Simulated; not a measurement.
# Collinear magnetic orders of CrTe2

Wanted: the moments of CrTe2 and the energy of each order that was tried.

Program: an electronic-structure code. Level of theory: PBEsol; plane-wave spin-polarised DFT, collinear, default PAW files, self-consistent single point. Results are calculated unless marked as measured.

## 1. Starting point

The structure is trigonal, space group P-3m1 (No. 164). The conventional cell has a = 3.863 Å, b = 3.863 Å, c = 6.200 Å, α = 90.00°, β = 90.00°, γ = 120.00°. Nearest to Cr lie 6 Te at 2.71 Å. Te has 3 Cr at 2.71 Å nearest. Farther neighbours and most contacts between anions are not listed.

## 2. Start 1: ferro +

A self-consistent run from these starting moments shows which magnetic state they lead to.

All moments start parallel, the simplest order.

input.yaml

```yaml
crystal:
  lattice:
    - [3.8632595901, 0.0, 0.0]
    - [-1.9316297951, 3.3456809465, 0.0]
    - [0.0, 0.0, 6.1995532122]
  atoms:
    - { symbol: Cr, position: [0.0, 0.0, 0.5], spin: 3.0 }
    - { symbol: Te, position: [0.33333333, 0.66666667, 0.25212453] }
    - { symbol: Te, position: [0.66666667, 0.33333333, 0.74787547] }
magnetization:
  spin_polarized: true
kpoints:
  mp_grid: { grid: [10, 10, 6] }
hamiltonian:
  xc: pbesol
scf:
  occupations: { method: fermi_dirac, width: 0.1 }
  lower_state_search: "off"
checkpoint:
  write: ground.run
  compress: false
  write_wavefunctions: false
  write_every: 100000
output:
  write_density: true
  write_potential: true
  elf: true
  volumetric_format: npy
```

On the command line:

```
$ dft run input.yaml --threads 4 --pin off --max-ram 8192MiB --backend cpu --events-out ev --progress --plain --runs-dir out
```

Numbers of over 12 decimals in the logs are rounded to 6 here.

The log of the run:

```text
Engine: dft, x86_64-unknown-linux-gnu
Pseudopotentials: kind: paw
Pseudopotential: Cr, paw, valence charge 14, recommended cutoff 420 eV (normal), Cr.paw
Pseudopotential: Te, paw, valence charge 16, recommended cutoff 420 eV (normal), Te.paw
Functional definition: PBEsol
  exchange = pbesol_x
  correlation = pbesol_c
Crystal: 3 atoms, lattice volume = 80.131 Å³
Basis set: ecut = 420 eV, 1557 PW (Γ)
Bands: 30, of which v1, the nominal top of the filled ones, is band 23 counted from 1 (22 counted from 0)
Symmetry: 12 space group operations
Space group: P-3m1 (ITA 164), of the structure as read, at distance tolerance 4.3e-5 Å
Magnetic group: BNS 164.85 (UNI 1315), of the structure as read, at distance tolerance 4.3e-5 Å
k-points: 72 of 600
Non-local potential: Cr, projectors of the file, l = 0: 3, l = 1: 2, l = 2: 3, l = 3: 1
Non-local potential: Te, projectors of the file, l = 0: 2, l = 1: 2, l = 2: 2, l = 3: 2
PAW form: soft (Blöchl's): semilocal exchange-correlation on the pseudo side does not see the compensation charge
PAW frozen core: Cr, regenerated for the run's functional, and the local potential with it (the file was generated under x = pbe(κ = 0.804, μ = 0.219515), c = pbe(β = 0.066725))
PAW frozen core: Te, regenerated for the run's functional, and the local potential with it (the file was generated under x = pbe(κ = 0.804, μ = 0.219515), c = pbe(β = 0.066725))
PAW one-centre angular grid: Cr, 590 points (default); XC on 64 Gauss nodes
PAW one-centre angular grid: Te, 590 points (default); XC on 64 Gauss nodes
Initial density: superposition of atomic densities (chi_scale 0.1, normalization cell)
Starting moments: Σ|m| = 3 μB on 1 of 3 sites
Initial wavefunctions: pseudopotential atomic-orbital guess
Functional: x = pbesol(κ = 0.804, μ = 0.123457), c = pbesol(β = 0.046)
SCF iter   1: F=—  HF=-17154.286653 eV  |F-HF|=—  |Δ(HF+E_count)|=         —  Δρ=8.75e-2 (↑8.75e-2 ↓4.31e-2)  dr2=1.72e1  dr2_m=4.63e-1  M=2.011 μB ∫|m|=2.487 μB  β_m=0.30  ethr=3.10e-3  ⟨swp⟩=6.3  Hψ=18199  notcnv=0
preconditioner: auto → Kerker (q_TF=auto, 2.487 Å⁻¹)  [metal: Δε(μ)=0.005 eV  Ē_g=8.256 eV  σ=0.100 eV  W_gap=0.01  n_scr=22 (ndim 8)  ℏωp=17.6 eV  f_vac=0.011  D(μ)=3.59/eV (n_scr^D=34)]
spin=Collinear: Kerker preconditioning applied to the charge; magnetization (m = ρ↑ − ρ↓) channel mixes plain (no charge-response kernel on spin).
SCF iter   2: F=—  HF=-17152.803931 eV  |F-HF|=—  |Δ(HF+E_count)|=    1.48e0  Δρ=3.66e-2 (↑3.66e-2 ↓1.47e-2)  dr2=2.51e0  dr2_m=1.82e-1  M=2.619 μB ∫|m|=3.324 μB  β_m=0.30  ethr=3.10e-3  ⟨swp⟩=3.1  Hψ=10563  notcnv=0  defer=60
Mixer restart at iter 2: flushing history
spin-set hold released at iteration 2 (the charge has settled, or the pull on large starting moments outlasts its swing): the magnetisation degrees of freedom join the quasi-Newton model from the next iteration; the mixer history was flushed
SCF iter   3: F=—  HF=-17152.650199 eV  |F-HF|=—  |Δ(HF+E_count)|=   1.54e-1  Δρ=1.40e-2 (↑1.40e-2 ↓1.37e-2)  dr2=5.88e-1  dr2_m=2.93e-2  M=2.398 μB ∫|m|=3.214 μB  β_m=0.28  ethr=3.10e-3  ⟨swp⟩=2.6  Hψ=7642  notcnv=0  defer=60
SCF iter   4: F=—  HF=-17152.616852 eV  |F-HF|=—  |Δ(HF+E_count)|=   3.33e-2  Δρ=1.00e-2 (↑1.00e-2 ↓8.61e-3)  dr2=2.50e-1  dr2_m=3.58e-2  M=2.481 μB ∫|m|=3.312 μB  β_m=0.53  ethr=1.28e-3  ⟨swp⟩=2.0  Hψ=5544  notcnv=0  defer=58
SCF iter   5: F=—  HF=-17152.623160 eV  |F-HF|=—  |Δ(HF+E_count)|=   6.31e-3  Δρ=7.91e-3 (↑7.91e-3 ↓3.19e-3)  dr2=1.60e-1  dr2_m=8.70e-3  M=2.495 μB ∫|m|=3.417 μB  β_m=0.53  ethr=5.44e-4  ⟨swp⟩=2.1  Hψ=6103  notcnv=0  defer=55
SCF iter   6: F=—  HF=-17152.609598 eV  |F-HF|=—  |Δ(HF+E_count)|=   1.36e-2  Δρ=1.12e-3 (↑1.12e-3 ↓9.42e-4)  dr2=1.35e-2  dr2_m=3.45e-5  M=2.461 μB ∫|m|=3.431 μB  β_m=0.77  ethr=3.48e-4  ⟨swp⟩=2.0  Hψ=5273  notcnv=0  defer=52
SCF iter   7: F=—  HF=-17152.608280 eV  |F-HF|=—  |Δ(HF+E_count)|=   1.32e-3  Δρ=2.45e-4 (↑2.45e-4 ↓2.30e-4)  dr2=2.77e-4  dr2_m=1.93e-6  M=2.449 μB ∫|m|=3.429 μB  β_m=0.80  ethr=2.94e-5  ⟨swp⟩=2.0  Hψ=5142  notcnv=0  defer=50
SCF iter   8: F=—  HF=-17152.608321 eV  |F-HF|=—  |Δ(HF+E_count)|=   4.12e-5  Δρ=1.90e-4 (↑1.90e-4 ↓9.17e-5)  dr2=8.15e-5  dr2_m=5.76e-6  M=2.451 μB ∫|m|=3.430 μB  β_m=0.90  ethr=6.02e-7  ⟨swp⟩=2.0  Hψ=5334  notcnv=0  defer=49
SCF iter   9: F=—  HF=-17152.608342 eV  |F-HF|=—  |Δ(HF+E_count)|=   2.06e-5  Δρ=7.20e-5 (↑7.20e-5 ↓3.11e-5)  dr2=1.17e-5  dr2_m=6.50e-7  M=2.451 μB ∫|m|=3.429 μB  β_m=0.93  ethr=1.77e-7  ⟨swp⟩=2.0  Hψ=4729  notcnv=0  defer=50
SCF iter  10: F=—  HF=-17152.608344 eV  |F-HF|=—  |Δ(HF+E_count)|=   2.37e-6  Δρ=3.09e-5 (↑3.09e-5 ↓1.69e-5)  dr2=2.44e-6  dr2_m=5.81e-8  M=2.450 μB ∫|m|=3.429 μB  β_m=0.97  ethr=2.54e-8  ⟨swp⟩=2.5  Hψ=6352  notcnv=0  defer=50
SCF iter  11: F=—  HF=-17152.608345 eV  |F-HF|=—  |Δ(HF+E_count)|=   4.54e-7  Δρ=2.40e-5 (↑2.40e-5 ↓1.08e-5)  dr2=1.36e-6  dr2_m=3.81e-8  M=2.450 μB ∫|m|=3.429 μB  β_m=0.91  ethr=5.30e-9  ⟨swp⟩=1.9  Hψ=4769  notcnv=0  defer=50
SCF iter  12: F=-17152.608345 eV  HF=-17152.608345 eV  |F-HF|=5.08e-9  |Δ(HF+E_count)|=   3.83e-8  Δρ=3.02e-6 (↑3.02e-6 ↓1.70e-6)  dr2=2.23e-8  dr2_m=6.48e-10  M=2.450 μB ∫|m|=3.429 μB  ethr=2.17e-10  ⟨swp⟩=4.3  Hψ=11685  notcnv=0
SCF 1 converged in 12 iterations: F = -17152.608345 eV  dr2 = 2.23e-8
  greatest PAW one-centre occupation: 1.000 electrons in one spin orbital (limit 2), on the Cr atom at site 0 (counted from 0), in its partial waves of l = 0
SCF converged after 12 iterations
Magnetization: 2.4505 μB (24.2252 up, 21.7748 down)
Absolute magnetization: 3.4327 μB (∫|ρ↑−ρ↓|, with the PAW one-centre terms)
Spin contamination: 0.2691 ħ² per cell (⟨S²⟩ above its minimum at these occupations)
Per-site moments (μB) at R_I (Å): [(2.701337, 1.117291), (-0.149152, 1.117291), (-0.149152, 1.117291)]
Free energy (F): -17152.608345 eV
Harris-Foulkes:  -17152.608345 eV  (|F-HF|=5.08e-9)
Internal energy: -17152.554888 eV  (E = F + TS)
E sigma→0 (E₀):  -17152.581616 eV
Entropy (-TS):   -0.053456 eV (-17.819 meV/atom)
Fermi energy:    9.586263 eV
--- Per-component energies (eV) ---
  E_band       = -754.443431
  E_kinetic    = 702.585376
  E_local      = -4512.403365  (includes V_loc(G=0)·N_el)
  E_nonlocal   = -531.419355
  E_hartree    = 2487.212391
  E_xc         = -383.571172
  E_vxc        = -383.546746  (∫ρ·V_xc dr)
  E_paw        = -10339.957246  (= ΣΔE_a)
  E_vpaw       = -1004.079423  (= ΣTr[D̂ρ^β])
  E_aug_tail   = -0.000051  (compensation charges beyond the density's cutoff)
  E_ewald      = -4575.911095
  E_core_change = 0.909630  (= ΣΔE_core)
  E_smearing   = -0.053456  (= −TS)
  E_closure    = 0.000000  (closes the sum)
  Σ components = -17152.608345   (vs F -17152.608345, Δ=0.00e0)
--- Band table (eV; the first three rows and the last of 144) ---
  k-point 0 ↑: bands = [... 19 lower, 8.4528, 8.4528, 8.7175, 10.6183, 10.6183, 10.9556, 12.0506, 12.0506, ... 3 higher]
  k-point 1 ↑: bands = [... 19 lower, 8.4508, 8.4508, 8.6558, 10.4365, 10.5412, 10.5412, 12.1528, 12.1528, ... 3 higher]
  k-point 2 ↑: bands = [... 19 lower, 8.3079, 8.4470, 8.4470, 9.6145, 10.4066, 10.4066, 12.3421, 12.3421, ... 3 higher]
  k-point 71 ↓: bands = [... 19 lower, 6.8168, 8.5225, 8.5432, 11.2414, 11.4849, 11.5813, 12.5579, 12.9187, ... 3 higher]
```

Elapsed: 5.8 s, on 4 threads of AMD EPYC 7R13 (Zen 3), shared host; peak memory 0.58 GiB.

Site moment by atom:

| atom | site moment (μB) |
| --- | --- |
| Cr1 | 2.70 |
| Te2 | -0.15 |
| Te3 | -0.15 |

The run ends ferromagnetic, with moments up to 2.70 μB.

Spin density in the ac plane at fractional y = 0.000, with atoms of Cr within 0.2 Å of it.

Values in e/Å³, 22 rows by 14 columns, each cell a mean:
```
0.0 0.0 0.0 0.0 0.0 0.0 0.0 0.0 0.0 0.0 0.0 0.0 0.0 0.0
0.0 0.0 0.0 0.0 0.0 0.0 0.0 0.0 0.0 0.0 0.0 0.0 0.0 0.0
0.0 0.0 0.0 0.0 0.0 0.0 0.0 0.0 0.0 0.0 0.0 0.0 0.0 0.0
0.0 0.0 0.0 0.0 0.0 0.0 0.0 0.0 0.0 0.0 0.0 0.0 0.0 0.0
0.0 0.0 0.0 0.0 0.0 0.0 0.0 0.0 0.0 0.0 0.0 0.0 0.0 0.0
0.0 0.0 0.0 0.0 0.0 0.0 0.0 0.0 0.0 0.0 0.0 0.0 0.0 0.0
0.1 0.1 0.0 0.0 0.0 0.0 0.0 0.0 0.0 0.0 0.0 0.0 0.0 0.1
0.3 0.2 0.1 0.0 0.0 0.0 0.0 0.0 0.0 0.0 0.0 0.1 0.1 0.2
1.0 0.6 0.2 0.1 0.0 0.0 0.0 0.0 0.0 0.0 0.0 0.1 0.3 0.7
2.3 1.5 0.5 0.2 0.1 0.0 0.0 0.0 0.0 0.0 0.1 0.2 0.8 1.7
3.9 2.4 0.9 0.3 0.1 0.0 0.0 0.0 0.0 0.0 0.1 0.4 1.3 2.9
3.0 1.9 0.7 0.2 0.1 0.0 0.0 0.0 0.0 0.0 0.1 0.3 1.0 2.2
1.3 0.8 0.3 0.1 0.0 0.0 0.0 0.0 0.0 0.0 0.1 0.1 0.4 0.9
0.4 0.3 0.1 0.1 0.0 0.0 0.0 0.0 0.0 0.0 0.0 0.1 0.2 0.3
0.1 0.1 0.1 0.0 0.0 0.0 0.0 0.0 0.0 0.0 0.0 0.0 0.1 0.1
0.0 0.0 0.0 0.0 0.0 0.0 0.0 0.0 0.0 0.0 0.0 0.0 0.0 0.0
0.0 0.0 0.0 0.0 0.0 0.0 0.0 0.0 0.0 0.0 0.0 0.0 0.0 0.0
0.0 0.0 0.0 0.0 0.0 0.0 0.0 0.0 0.0 0.0 0.0 0.0 0.0 0.0
0.0 0.0 0.0 0.0 0.0 0.0 0.0 0.0 0.0 0.0 0.0 0.0 0.0 0.0
0.0 0.0 0.0 0.0 0.0 0.0 0.0 0.0 0.0 0.0 0.0 0.0 0.0 0.0
0.0 0.0 0.0 0.0 0.0 0.0 0.0 0.0 0.0 0.0 0.0 0.0 0.0 0.0
0.0 0.0 0.0 0.0 0.0 0.0 0.0 0.0 0.0 0.0 0.0 0.0 0.0 0.0
```
Columns run along a (3.9 Å), rows up along c (6.2 Å). Atoms in or near the plane, at fractional coordinates: Cr at (0.00, 0.50).

Valence density in the ac plane at fractional y = 0.000, with atoms of Cr within 0.2 Å of it. It is the smooth field of the valence electrons, not physical close to the nuclei.

Values in e/Å³, 22 rows by 14 columns, each cell a mean:
```
 0  0  0  0  0  0  0  0  0  0  0  0  0  0
 0  0  0  0  0  0  0  0  0  0  0  0  0  0
 0  0  0  0  0  0  0  0  0  0  0  0  0  0
 0  0  0  0  0  0  0  0  0  0  0  0  0  0
 0  0  0  0  0  0  0  0  0  0  0  0  0  0
 0  0  0  0  0  0  0  0  0  0  0  0  0  0
 0  0  0  0  0  0  0  0  0  0  0  0  0  0
 1  1  0  0  0  0  0  0  0  0  0  0  0  1
 4  3  1  0  0  0  0  0  0  0  0  0  1  3
12  8  3  1  0  0  0  0  0  0  0  1  4  9
21 13  4  1  0  0  0  0  0  0  0  1  7 16
16 10  3  1  0  0  0  0  0  0  0  1  5 12
 6  4  1  0  0  0  0  0  0  0  0  1  2  4
 1  1  0  0  0  0  0  0  0  0  0  0  1  1
 0  0  0  0  0  0  0  0  0  0  0  0  0  0
 0  0  0  0  0  0  0  0  0  0  0  0  0  0
 0  0  0  0  0  0  0  0  0  0  0  0  0  0
 0  0  0  0  0  0  0  0  0  0  0  0  0  0
 0  0  0  0  0  0  0  0  0  0  0  0  0  0
 0  0  0  0  0  0  0  0  0  0  0  0  0  0
 0  0  0  0  0  0  0  0  0  0  0  0  0  0
 0  0  0  0  0  0  0  0  0  0  0  0  0  0
```
Columns run along a (3.9 Å), rows up along c (6.2 Å). Atoms in or near the plane, at fractional coordinates: Cr at (0.00, 0.50).

ELF in the ac plane at fractional y = 0.000, with atoms of Cr within 0.2 Å of it. It is the smooth field of the valence electrons, not physical close to the nuclei.

Ten even steps from '_' (0.01) to '@' (0.94), each cell a mean:
```
________....::::::....______
______..::--======--::..____
____..::==++******++==::..__
__..::==++**********++--....
....--==******++****++==::..
....--++****++++++****==::..
....::==******++******==::..
::::..--++****++****==::..::
**++::..--==++++++==::..--++
@@%%++::..--------::..::**%%
@@@@**::..::::::::....--##@@
@@%%++::..::::--::::..--##@@
##**--..::========--::..==**
--::..::==++**++**++==::..--
....::==******++****++--....
....--++****++++++****==::..
....--++****++++******==::..
....::==++**********++--::..
____..--++********++==::..__
______..--==++++++==::..____
________..::::::::....______
__________..........________
```
Columns run along a (3.9 Å), rows up along c (6.2 Å). Atoms in or near the plane, at fractional coordinates: Cr at (0.00, 0.50).

## 3. Order 2, typed as antiferro q=(0,1/2,1/2) +−

Wavevectors q are in fractions of the reciprocal vectors of the first cell as typed.

Opposed moments come next.

The cell is doubled to 6 atoms to hold this order.

input.yaml, the sections that differ from step 2:

```yaml
crystal:
  lattice:
    - [3.8632595901, 0.0, 0.0]
    - [-3.8632595902, 6.691361893, 0.0]
    - [-1.9316297951, 3.3456809465, 6.1995532122]
  atoms:
    - { symbol: Cr, position: [0.0, 0.75, 0.5], spin: 3.0 }
    - { symbol: Cr, position: [0.0, 0.25, 0.5], spin: -3.0 }
    - { symbol: Te, position: [0.33333333, 0.20727107, 0.25212453] }
    - { symbol: Te, position: [0.33333333, 0.70727107, 0.25212453] }
    - { symbol: Te, position: [0.66666667, 0.79272893, 0.74787547] }
    - { symbol: Te, position: [0.66666667, 0.29272893, 0.74787547] }
kpoints:
  mp_grid: { grid: [10, 5, 10] }
# magnetization, hamiltonian, scf, checkpoint: as in step 2
# output: removed
```

The log of the run:

```text
[...]
Crystal: 6 atoms, lattice volume = 160.261 Å³
Basis set: ecut = 420 eV, 3105 PW (Γ)
Bands: 59, of which v1, the nominal top of the filled ones, is band 46 counted from 1 (45 counted from 0)
Symmetry: 4 space group operations
[...]
k-points: 141 of 500
[...]
Starting moments: Σ|m| = 6 μB on 2 of 6 sites
Starting magnetic order: antiferromagnet; a translation exchanges its spin sublattices: spin-degenerate at every k-point
[...]
SCF iter   1: F=—  HF=-34308.469748 eV  |F-HF|=—  |Δ(HF+E_count)|=         —  Δρ=7.08e-2 (↑7.08e-2 ↓7.08e-2)  dr2=3.55e1  dr2_m=1.12e0  M=0.000 μB ∫|m|=4.572 μB  β_m=0.30  ethr=3.10e-3  ⟨swp⟩=7.0  Hψ=32619  notcnv=0  defer=75
[...]
SCF iter  15: F=-34305.050117 eV  HF=-34305.050117 eV  |F-HF|=2.46e-9  |Δ(HF+E_count)|=   1.24e-7  Δρ=3.84e-7 (↑3.84e-7 ↓3.84e-7)  dr2=2.74e-9  dr2_m=2.20e-11  M=0.000 μB ∫|m|=6.189 μB  ethr=1.79e-11  ⟨swp⟩=1.2  Hψ=24007  notcnv=0
SCF 1 converged in 15 iterations: F = -34305.050117 eV  dr2 = 2.74e-9
[...]
SCF converged after 15 iterations
an eigenvalue changed by more than its tolerance at an iteration that met the thresholds in force, so the SCF went on 2 times, its first undamped step at iteration 13: the last check found none over its tolerance
Magnetization: 0.0000 μB (46.0000 up, 46.0000 down)
Absolute magnetization: 6.2008 μB (∫|ρ↑−ρ↓|, with the PAW one-centre terms)
[...]
Per-site moments (μB) at R_I (Å): [(2.622176, 1.117291), (-2.622176, 1.117291), (0.024156, 1.117291), (-0.024156, 1.117291), (-0.024156, 1.117291), (0.024156, 1.117291)]
Free energy (F): -34305.050117 eV
[...]
Internal energy: -34304.923199 eV  (E = F + TS)
E sigma→0 (E₀):  -34304.986658 eV
Entropy (-TS):   -0.126918 eV (-21.153 meV/atom)
Fermi energy:    9.619524 eV
[...]
```

Elapsed: 34 s, on 4 threads; peak memory 1.7 GiB; 2.2 min of CPU time.

(Continued in part 2 of 2.)

[Logs and program files are shortened in this print: banners, set-up blocks, solver, clock and traceback lines can be left out without a mark of their own.]

[Logs are printed without paths, hosts, clocks, repeated set-up lines and the standing remarks that a program may print on its own settings, such as how far it seeks lower states.]

[Hosts, paths, dates, database ids (printed as entryN), source tags and the programs' standing remarks are cut or masked in the printed files.]

[Where a cell is said to come from a database of computed structures, the database is the Materials Project.]
